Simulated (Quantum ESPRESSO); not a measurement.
# CdS (Hawleyite): converging a phonon run, part 2 of 4

Wanted: convergence of the phonon frequencies of CdS (Hawleyite).

Quantum ESPRESSO 7.5; DFT LDA, scalar-relativistic, plane waves, PseudoDojo norm-conserving pseudopotentials.

So far. Step 2 (A probe with smearing): A gap of 0.86 eV opens on this mesh, so the crystal is taken as an insulator; the start stands at -2.4 GPa. Step 4 (Self-consistent run for the response): The cell stands at 0.002 GPa, close enough for phonons. The relaxed cell has a = 5.760 Å (conventional setting).

## Step 5: Linear response at Γ

At q = 0 one unit cell holds all displacements; symmetry groups them into irreducible representations that are solved one by one. The response to a field gives ε∞ and the Born charges, which polar modes need.

File ph.in:

```
phonons
&inputph
   prefix = 'x'
   outdir = './tmp'
   fildyn = 'g.dyn'
   tr2_ph = 1.0d-18
   epsil = .true.
/
0.000000000000 0.000000000000 0.000000000000
```

Run with:

```
$ OMP_NUM_THREADS=1 mpirun -n 8 ph.x -nk 8 -in ph.in > ph.out
```

Output:

```text
[banners, grids, parts of the stress and lines that vanish by symmetry left out]
[banner, memory and clock lines left out]
Program PHONON v.7.5

     ./tmp/x.save/

     IMPORTANT: XC functional enforced from input :
     Exchange-correlation= PW
                           (   1   4   0   0   0   0   0)
     Any further DFT definition will be discarded
     Please, verify this is what you really want

     G-vector sticks info

     Reading collected, re-writing distributed wavefunctions in ./tmp/

     Number and degeneracy of irreps per q-point
       N         xq(1)         xq(2)         xq(3)   N irreps
       1   0.000000000   0.000000000   0.000000000       2
        3   3

     Calculation of q =    0.0000000   0.0000000   0.0000000

     phonons

     bravais-lattice index     =            2
     lattice parameter (alat)  =      10.8842  a.u.
     unit-cell volume          =     322.3471 (a.u.)^3
     number of atoms/cell      =            2
     number of atomic types    =            2
     kinetic-energy cut-off    =     112.0000  Ry
     charge density cut-off    =     448.0000  Ry
     convergence threshold     =      1.0E-18
     beta                      =       0.7000
     number of iterations used =            4
     Exchange-correlation= PW
                           (   1   4   0   0   0   0   0)

     celldm(1)=   10.88415  celldm(2)=    0.00000  celldm(3)=    0.00000
     celldm(4)=    0.00000  celldm(5)=    0.00000  celldm(6)=    0.00000

     crystal axes: (cart. coord. in units of alat)
               a(1) = ( -0.5000  0.0000  0.5000 )
               a(2) = (  0.0000  0.5000  0.5000 )
               a(3) = ( -0.5000  0.5000  0.0000 )

     reciprocal axes: (cart. coord. in units 2 pi/alat)
               b(1) = ( -1.0000 -1.0000  1.0000 )
               b(2) = (  1.0000  1.0000  1.0000 )
               b(3) = ( -1.0000  1.0000 -1.0000 )

     Atoms inside the unit cell:

     Cartesian axes

     site n.  atom      mass           positions (alat units)
        1  Cd    112.4140   tau(    1) = (    0.00000    0.00000    0.00000  )
        2  S      32.0600   tau(    2) = (   -0.25000    0.25000    0.25000  )

     Computing dynamical matrix for
                    q = (   0.0000000   0.0000000   0.0000000 )

     25 Sym.Ops. (with q -> -q+G )

     G cutoff = 1344.3348  (  51493 G-vectors)     FFT grid: ( 54, 54, 54)
     number of k points=    29
                       cart. coord. in units 2pi/alat
        k(    1) = (   0.0000000   0.0000000   0.0000000), wk =   0.0039062
        k(    2) = (  -0.1250000   0.1250000  -0.1250000), wk =   0.0312500
        k(    3) = (  -0.2500000   0.2500000  -0.2500000), wk =   0.0312500
        [... further k-points left out ...]

     PseudoPot. # 1 for Cd read from file:
     ./pseudo/Cd.upf
     Pseudo is Norm-conserving + core correction, Zval = 20.0
     Using radial grid of 1336 points,  6 beta functions with:
                l(1) =   0
                l(2) =   0
                l(3) =   1
                l(4) =   1
                l(5) =   2
                l(6) =   2

     PseudoPot. # 2 for S  read from file:
     ./pseudo/S.upf
     Pseudo is Norm-conserving + core correction, Zval =  6.0
     Using radial grid of 1132 points,  6 beta functions with:
                l(1) =   0
                l(2) =   0
                l(3) =   1
                l(4) =   1
                l(5) =   2
                l(6) =   2

     Mode symmetry, T_d (-43m)  point group:

     Electric field:
     Dielectric constant
     Born effective charges as d Force / d E

     Atomic displacements:
     There are    2 irreducible representations

     Representation     1      3 modes -  To be done

     Representation     2      3 modes -  To be done

     Alpha used in Ewald sum =   2.8000

     Electric Fields Calculation

      iter #   1   av.it.:   8.9
      thresh= 1.000E-02 alpha_mix =  0.700 |ddv_scf|^2 =  4.037E-08

      iter #   2   av.it.:  18.3
      thresh= 2.009E-05 alpha_mix =  0.700 |ddv_scf|^2 =  4.157E-09

      iter #   3   av.it.:  17.7
      thresh= 6.447E-06 alpha_mix =  0.700 |ddv_scf|^2 =  5.900E-11

      iter #   4   av.it.:  18.0
      thresh= 7.681E-07 alpha_mix =  0.700 |ddv_scf|^2 =  2.099E-12

      iter #   5   av.it.:  18.4
      thresh= 1.449E-07 alpha_mix =  0.700 |ddv_scf|^2 =  1.284E-13

      iter #   6   av.it.:  18.3
      thresh= 3.583E-08 alpha_mix =  0.700 |ddv_scf|^2 =  1.456E-15

      iter #   7   av.it.:  18.2
      thresh= 3.816E-09 alpha_mix =  0.700 |ddv_scf|^2 =  1.060E-17

      iter #   8   av.it.:  19.1
      thresh= 3.255E-10 alpha_mix =  0.700 |ddv_scf|^2 =  1.278E-19

     End of electric fields calculation

          Dielectric constant in cartesian axis

          (       7.557422260       0.000000000       0.000000000 )
          (       0.000000000       7.557422260       0.000000000 )
          (       0.000000000       0.000000000       7.557422260 )

          Effective charges (d Force / dE) in cartesian axis without acoustic sum rule applied (asr)

           atom    1  Cd    Mean Z*:        2.15980
      Ex  (        2.15980       -0.00000       -0.00000 )
      Ey  (       -0.00000        2.15980        0.00000 )
      Ez  (       -0.00000        0.00000        2.15980 )
           atom    2  S     Mean Z*:       -2.18879
      Ex  (       -2.18879        0.00000       -0.00000 )
      Ey  (        0.00000       -2.18879       -0.00000 )
      Ez  (       -0.00000       -0.00000       -2.18879 )

          Effective charges Sum: Mean:       -0.02898
             -0.02898        0.00000       -0.00000
              0.00000       -0.02898        0.00000
             -0.00000        0.00000       -0.02898

          Effective charges (d Force / dE) in cartesian axis with asr applied:
           atom    1  Cd    Mean Z*:        2.17429
      E*x (        2.17429       -0.00000       -0.00000 )
      E*y (       -0.00000        2.17429        0.00000 )
      E*z (       -0.00000        0.00000        2.17429 )
           atom    2  S     Mean Z*:       -2.17429
      E*x (       -2.17429        0.00000        0.00000 )
      E*y (        0.00000       -2.17429       -0.00000 )
      E*z (        0.00000       -0.00000       -2.17429 )

     Representation #   1 modes #   1   2   3

     Self-consistent Calculation

      iter #   1   av.it.:   8.6
      thresh= 1.000E-02 alpha_mix =  0.700 |ddv_scf|^2 =  7.135E-08

      iter #   2   av.it.:  18.2
      thresh= 2.671E-05 alpha_mix =  0.700 |ddv_scf|^2 =  9.813E-09

      iter #   3   av.it.:  17.9
      thresh= 9.906E-06 alpha_mix =  0.700 |ddv_scf|^2 =  7.666E-11

      iter #   4   av.it.:  18.0
      thresh= 8.756E-07 alpha_mix =  0.700 |ddv_scf|^2 =  9.988E-13

      iter #   5   av.it.:  18.5
      thresh= 9.994E-08 alpha_mix =  0.700 |ddv_scf|^2 =  6.083E-14

      iter #   6   av.it.:  18.5
      thresh= 2.466E-08 alpha_mix =  0.700 |ddv_scf|^2 =  3.438E-16

[...]
End of self-consistent calculation

     Convergence has been achieved

     Representation #   2 modes #   4   5   6

     Self-consistent Calculation

[...]
iter #   2   av.it.:  19.2
      thresh= 1.957E-04 alpha_mix =  0.700 |ddv_scf|^2 =  5.786E-07

      iter #   3   av.it.:  18.8
      thresh= 7.606E-05 alpha_mix =  0.700 |ddv_scf|^2 =  1.229E-09

      iter #   4   av.it.:  19.0
      thresh= 3.506E-06 alpha_mix =  0.700 |ddv_scf|^2 =  1.134E-10

      iter #   5   av.it.:  19.1
      thresh= 1.065E-06 alpha_mix =  0.700 |ddv_scf|^2 =  2.421E-13

      iter #   6   av.it.:  19.4
      thresh= 4.920E-08 alpha_mix =  0.700 |ddv_scf|^2 =  2.112E-15

      iter #   7   av.it.:  19.0
      thresh= 4.596E-09 alpha_mix =  0.700 |ddv_scf|^2 =  6.385E-17

      iter #   8   av.it.:  18.9
      thresh= 7.990E-10 alpha_mix =  0.700 |ddv_scf|^2 =  5.465E-19

     End of self-consistent calculation

     Convergence has been achieved

     Number of q in the star =    1
     List of q in the star:
          1   0.000000000   0.000000000   0.000000000

          Dielectric constant in cartesian axis

          (       7.557422260       0.000000000       0.000000000 )
          (       0.000000000       7.557422260       0.000000000 )
          (       0.000000000       0.000000000       7.557422260 )

          Effective charges (d Force / dE) in cartesian axis without acoustic sum rule applied (asr)

           atom    1  Cd    Mean Z*:        2.15980
      Ex  (        2.15980       -0.00000       -0.00000 )
      Ey  (       -0.00000        2.15980        0.00000 )
      Ez  (       -0.00000        0.00000        2.15980 )
           atom    2  S     Mean Z*:       -2.18879
      Ex  (       -2.18879        0.00000       -0.00000 )
      Ey  (        0.00000       -2.18879       -0.00000 )
      Ez  (       -0.00000       -0.00000       -2.18879 )

          Effective charges Sum: Mean:       -0.02898
             -0.02898        0.00000       -0.00000
              0.00000       -0.02898        0.00000
             -0.00000        0.00000       -0.02898

          Effective charges (d Force / dE) in cartesian axis with asr applied:
           atom    1  Cd    Mean Z*:        2.17429
      E*x (        2.17429       -0.00000       -0.00000 )
      E*y (       -0.00000        2.17429        0.00000 )
      E*z (       -0.00000        0.00000        2.17429 )
           atom    2  S     Mean Z*:       -2.17429
      E*x (       -2.17429        0.00000        0.00000 )
      E*y (        0.00000       -2.17429       -0.00000 )
      E*z (        0.00000       -0.00000       -2.17429 )

     Diagonalizing the dynamical matrix

     q = (    0.000000000   0.000000000   0.000000000 )

 **************************************************************************
     freq (    1) =       0.025169 [THz] =       0.839542 [cm-1]
     freq (    2) =       0.025169 [THz] =       0.839542 [cm-1]
     freq (    3) =       0.025169 [THz] =       0.839542 [cm-1]
     freq (    4) =       7.311949 [THz] =     243.900371 [cm-1]
     freq (    5) =       7.311949 [THz] =     243.900371 [cm-1]
     freq (    6) =       7.311949 [THz] =     243.900371 [cm-1]
 **************************************************************************

     Mode symmetry, T_d (-43m)  point group:

     freq (   1-   3) =          0.8  [cm-1]   --> T_2  G_15 P_4   I+R
     freq (   4-   6) =        243.9  [cm-1]   --> T_2  G_15 P_4   I+R
```

Elapsed: 4.4 min, on 8 MPI ranks of Arm Neoverse V2, shared host; 35 min of CPU time.

Numbers from this step:

| Quantity | Value |
| --- | --- |
| miss of the charge sum rule | 0.02899 e |
| largest acoustic frequency at the zone centre before the sum rule | 0.84 cm⁻¹ |
| highest optical zone-centre mode (no LO-TO term) | 243.9 cm⁻¹ |
| lowest optical zone-centre mode | 243.9 cm⁻¹ |
| mean high-frequency dielectric constant | 7.557 |
| largest Born charge in size (third of the trace) | 2.189 e |

Born charge (rows field, columns displacement), before the sum rule (e), principal values of the symmetric part by kind of site:

```
atom  atoms with these values    low  middle   high   mean
 Cd1                        1   2.16    2.16   2.16   2.16
  S2                        1  -2.19   -2.19  -2.19  -2.19
```

In full for Cd1:

```
2.16 0.00 0.00
0.00 2.16 0.00
0.00 0.00 2.16
```

High-frequency dielectric tensor:

```
7.56 0.00 0.00
0.00 7.56 0.00
0.00 0.00 7.56
```

The acoustic modes at Γ come out as far as 0.8 cm⁻¹ from zero, where they should vanish, a small numerical error; the Born charges miss their sum rule by 0.029 e, which is fair.

## Step 6: Zone-centre analysis

A rigid shift of the crystal must cost nothing, but grids and finite bases break this; the acoustic sum rule is imposed before the matrix is diagonalised again. With Born charges the intensities follow, and the static dielectric tensor.

File dynmat.in:

```
&input
   fildyn = 'g.dyn'
   asr = 'simple'
   fileig = 'dynmat.eig'
   lperm = .true.
/
```

Run with:

```
$ dynmat.x -in dynmat.in > dynmat.out
```

Output:

```text
[banner, memory and clock lines left out]
Program DYNMAT v.7.5

     Reading Dynamical Matrix from file g.dyn
     ...Force constants read
     ...epsilon and Z* read
     A direction for q was not specified:TO-LO splitting will be absent

     Polarizability (A^3 units)
     multiply by 0.313892 for Clausius-Mossotti correction
        24.925877    0.000000    0.000000
         0.000000   24.925877    0.000000
         0.000000    0.000000   24.925877

     IR activities are in (D/A)^2/amu units

# mode   [cm-1]    [THz]      IR
    1      0.00    0.0000    0.0000
    2      0.00    0.0000    0.0000
    3      0.00    0.0000    0.0000
    4    243.90    7.3120    4.3723
    5    243.90    7.3120    4.3723
    6    243.90    7.3120    4.3723

Electronic dielectric permittivity tensor (relative, adimensional)
         7.557422    0.000000    0.000000
         0.000000    7.557422    0.000000
         0.000000    0.000000    7.557422

 ... with zone-center polar mode contributions
        10.839193    0.000000    0.000000
         0.000000   10.839193    0.000000
         0.000000    0.000000   10.839193
```

Wall time 0.47 s (1 thread).

Read from the output:

- mean static dielectric constant: 10.84

Unit eigenvectors of the mass-weighted matrix after the sum rule; no LO-TO term. The modes at Γ (shares of kinetic energy by element, %):

```
mode  frequency (cm⁻¹)  symmetry  Cd %  S %
   1               0.0  acoustic    78   22
   2               0.0  acoustic    78   22
   3               0.0  acoustic    78   22
   4             243.9        T2    22   78
   5             243.9        T2    22   78
   6             243.9        T2    22   78
```

Displacements in mode 6 (243.9 cm⁻¹), the largest set to 1:
```
Cd1  0.00 -0.29  0.00
S2   0.00  1.00  0.00
```

Degenerate modes summed, no LO-TO term. Infrared lines, with heights relative to the strongest:

```
position (cm⁻¹)  lines merged  label  IR intensity, relative
            244             3     T2                     100
```

Static dielectric tensor (ions relaxed, fixed cell):

```
10.84  0.00  0.00
 0.00 10.84  0.00
 0.00  0.00 10.84
```

The rule moves no optical mode by more than 0.1 cm⁻¹.

## Step 7: Modes along a direction of q (1 0 0)

A longitudinal polar mode sets up a macroscopic field that stiffens it; the term hangs on the direction from which q goes to zero.

File dynmat.in:

```
&input
   fildyn = 'g.dyn'
   asr = 'simple'
   fileig = 'dynmat.eig'
   q(1) = 1.0
   q(2) = 0.0
   q(3) = 0.0
/
```

Run with:

```
$ dynmat.x -in dynmat.in > dynmat.out
```

Output:

```text
[banner, memory and clock lines left out]
Program DYNMAT v.7.5

     Reading Dynamical Matrix from file g.dyn
     ...Force constants read
     ...epsilon and Z* read

     Polarizability (A^3 units)
     multiply by 0.313892 for Clausius-Mossotti correction
        24.925877    0.000000    0.000000
         0.000000   24.925877    0.000000
         0.000000    0.000000   24.925877

     IR activities are in (D/A)^2/amu units

# mode   [cm-1]    [THz]      IR
    1     -0.00   -0.0000    0.0000
    2      0.00    0.0000    0.0000
    3      0.00    0.0000    0.0000
    4    243.90    7.3120    4.3723
    5    243.90    7.3120    4.3723
    6    292.10    8.7568    4.3723
```

The job ended after 0.47 s (1 thread).

This step gave:

* highest mode moved by the LO-TO term: 292.1 cm⁻¹

Zone-centre frequencies as printed; negative means imaginary. Modes:

```
mode  frequency (cm⁻¹)
   1                 0
   2                 0
   3                 0
   4             243.9
   5             243.9
   6             292.1
```

The field moves one mode, from 244 to 292 cm⁻¹; the others stay.

## Step 8: Self-consistent run for the response, k mesh 4×4×4

The response is a sum over the zone, so the k mesh is scanned at a fixed cell.

File scf.in:

```
&control
   calculation = 'scf'
   prefix = 'x'
   outdir = './tmp'
   pseudo_dir = './pseudo'
   tprnfor = .true.
   tstress = .true.
/
&system
   ibrav = 2
   celldm(1) = 10.88415168
   nat = 2
   ntyp = 2
   ecutwfc = 112.0
   occupations = 'fixed'
   nbnd = 15
/
&electrons
   conv_thr = 1.0d-12
   mixing_beta = 0.7
   electron_maxstep = 100
/
ATOMIC_SPECIES
 Cd    112.4140  Cd.upf
 S      32.0600  S.upf
ATOMIC_POSITIONS crystal
 Cd     0.000000000   0.000000000   0.000000000
 S      0.250000000   0.250000000   0.250000000
K_POINTS automatic
 4 4 4 0 0 0
```

Run with:

```
$ OMP_NUM_THREADS=1 mpirun -n 8 pw.x -nk 8 -in scf.in > scf.out
```

Output:

```text
[banners, grids, parts of the stress and lines that vanish by symmetry left out]
[banner, memory and clock lines left out]
Program PWSCF v.7.5

[...]
kinetic-energy cutoff     =     112.0000  Ry
     charge density cutoff     =     448.0000  Ry
     scf convergence threshold =      1.0E-12
[...]
Exchange-correlation= SLA  PW   NOGX NOGC
                           (   1   4   0   0   0   0   0)
[...]
24 Sym. Ops. (no inversion) found
[...]
number of k points=     8
[...]
End of self-consistent calculation
[...]
highest occupied, lowest unoccupied level (ev):     7.2838    8.2091
!    total energy              =    -372.77470078 Ry
[...]
convergence has been achieved in  11 iterations
[...]
atom    1 type  1   force =     0.00000000    0.00000000   -0.00000000
     atom    2 type  2   force =     0.00000000    0.00000000    0.00000000
     Total force =     0.000000     Total SCF correction =     0.000000
[...]
total   stress  (Ry/bohr**3)                   (kbar)     P=        1.93
[...]
XML data file, charge density, pseudopotentials, collected wavefunctions
```

Wall time 3.4 s (8 MPI ranks).

## Step 9: Linear response at Γ, k mesh 4×4×4

It starts from a fresh copy of the ground state of step 8.

ph.in: that of step 5 with these lines changed.

```diff
@@ -4,3 +4,3 @@
    outdir = './tmp'
-   fildyn = 'g.dyn'
+   fildyn = 's.dyn'
    tr2_ph = 1.0d-18
```

Run with:

```
$ OMP_NUM_THREADS=1 mpirun -n 8 ph.x -nk 8 -in ph.in > ph.out
```

Output:

```text
[banners, grids, parts of the stress and lines that vanish by symmetry left out]
[banner, memory and clock lines left out]
Program PHONON v.7.5

[...]
Exchange-correlation= PW
                           (   1   4   0   0   0   0   0)
[...]
kinetic-energy cut-off    =     112.0000  Ry
     charge density cut-off    =     448.0000  Ry
     convergence threshold     =      1.0E-18
[...]
Exchange-correlation= PW
                           (   1   4   0   0   0   0   0)
[...]
q = (   0.0000000   0.0000000   0.0000000 )
     25 Sym.Ops. (with q -> -q+G )
     G cutoff = 1344.3348  (  51493 G-vectors)     FFT grid: ( 54, 54, 54)
     number of k points=     8
[...]
Mode symmetry, T_d (-43m)  point group:
[...]
Dielectric constant
[...]
End of electric fields calculation
          Dielectric constant in cartesian axis
          (      17.215796424      -0.000000000      -0.000000000 )
[...]
Ey  (       -0.00000        2.44374        0.00000 )
      Ez  (       -0.00000        0.00000        2.44374 )
           atom    2  S     Mean Z*:       -3.09345
      Ex  (       -3.09345        0.00000        0.00000 )
      Ey  (        0.00000       -3.09345       -0.00000 )
      Ez  (        0.00000       -0.00000       -3.09345 )
          Effective charges Sum: Mean:       -0.64971
[...]
Effective charges (d Force / dE) in cartesian axis with asr applied:
           atom    1  Cd    Mean Z*:        2.76859
[...]
atom    2  S     Mean Z*:       -2.76859
[...]
q = (    0.000000000   0.000000000   0.000000000 )
[...]
freq (    1) =       0.024753 [THz] =       0.825681 [cm-1]
     freq (    2) =       0.024753 [THz] =       0.825681 [cm-1]
     freq (    3) =       0.024753 [THz] =       0.825681 [cm-1]
     freq (    4) =       7.305930 [THz] =     243.699589 [cm-1]
     freq (    5) =       7.305930 [THz] =     243.699589 [cm-1]
     freq (    6) =       7.305930 [THz] =     243.699589 [cm-1]
[...]
Mode symmetry, T_d (-43m)  point group:
     freq (   1-   3) =          0.8  [cm-1]   --> T_2  G_15 P_4   I+R
     freq (   4-   6) =        243.7  [cm-1]   --> T_2  G_15 P_4   I+R
```

Wall time 71 s (8 MPI ranks); 9.3 min of CPU time.

## Step 10: Ground state, k mesh 6×6×6

scf.in: that of step 8 with these lines changed.

```diff
@@ -29,2 +29,2 @@
 K_POINTS automatic
- 4 4 4 0 0 0
+ 6 6 6 0 0 0
```

Run with:

```
$ OMP_NUM_THREADS=1 mpirun -n 8 pw.x -nk 8 -in scf.in > scf.out
```

Output:

```text
[banners, grids, parts of the stress and lines that vanish by symmetry left out]
[banner, memory and clock lines left out]
Program PWSCF v.7.5

[...]
kinetic-energy cutoff     =     112.0000  Ry
     charge density cutoff     =     448.0000  Ry
     scf convergence threshold =      1.0E-12
[...]
Exchange-correlation= SLA  PW   NOGX NOGC
                           (   1   4   0   0   0   0   0)
[...]
24 Sym. Ops. (no inversion) found
[...]
number of k points=    16
[...]
End of self-consistent calculation
[...]
highest occupied, lowest unoccupied level (ev):     7.2606    8.2008
!    total energy              =    -372.77752048 Ry
[...]
convergence has been achieved in  11 iterations
[...]
atom    1 type  1   force =    -0.00000000    0.00000000   -0.00000000
     atom    2 type  2   force =     0.00000000    0.00000000    0.00000000
     Total force =     0.000000     Total SCF correction =     0.000000
[...]
total   stress  (Ry/bohr**3)                   (kbar)     P=        0.12
[...]
XML data file, charge density, pseudopotentials, collected wavefunctions
```

Run time: 5.6 s. Hardware: 8 MPI ranks.

(Continued in part 3 of 4.)

[Host names and launcher messages were left out of these logs when they were recorded.]

[Logs are printed without paths, hosts, clocks, repeated set-up lines and the standing remarks that a program may print on its own settings, such as how far it seeks lower states.]

[Hosts, paths, dates, database ids (printed as entryN), source tags and the programs' standing remarks are cut or masked in the printed files.]
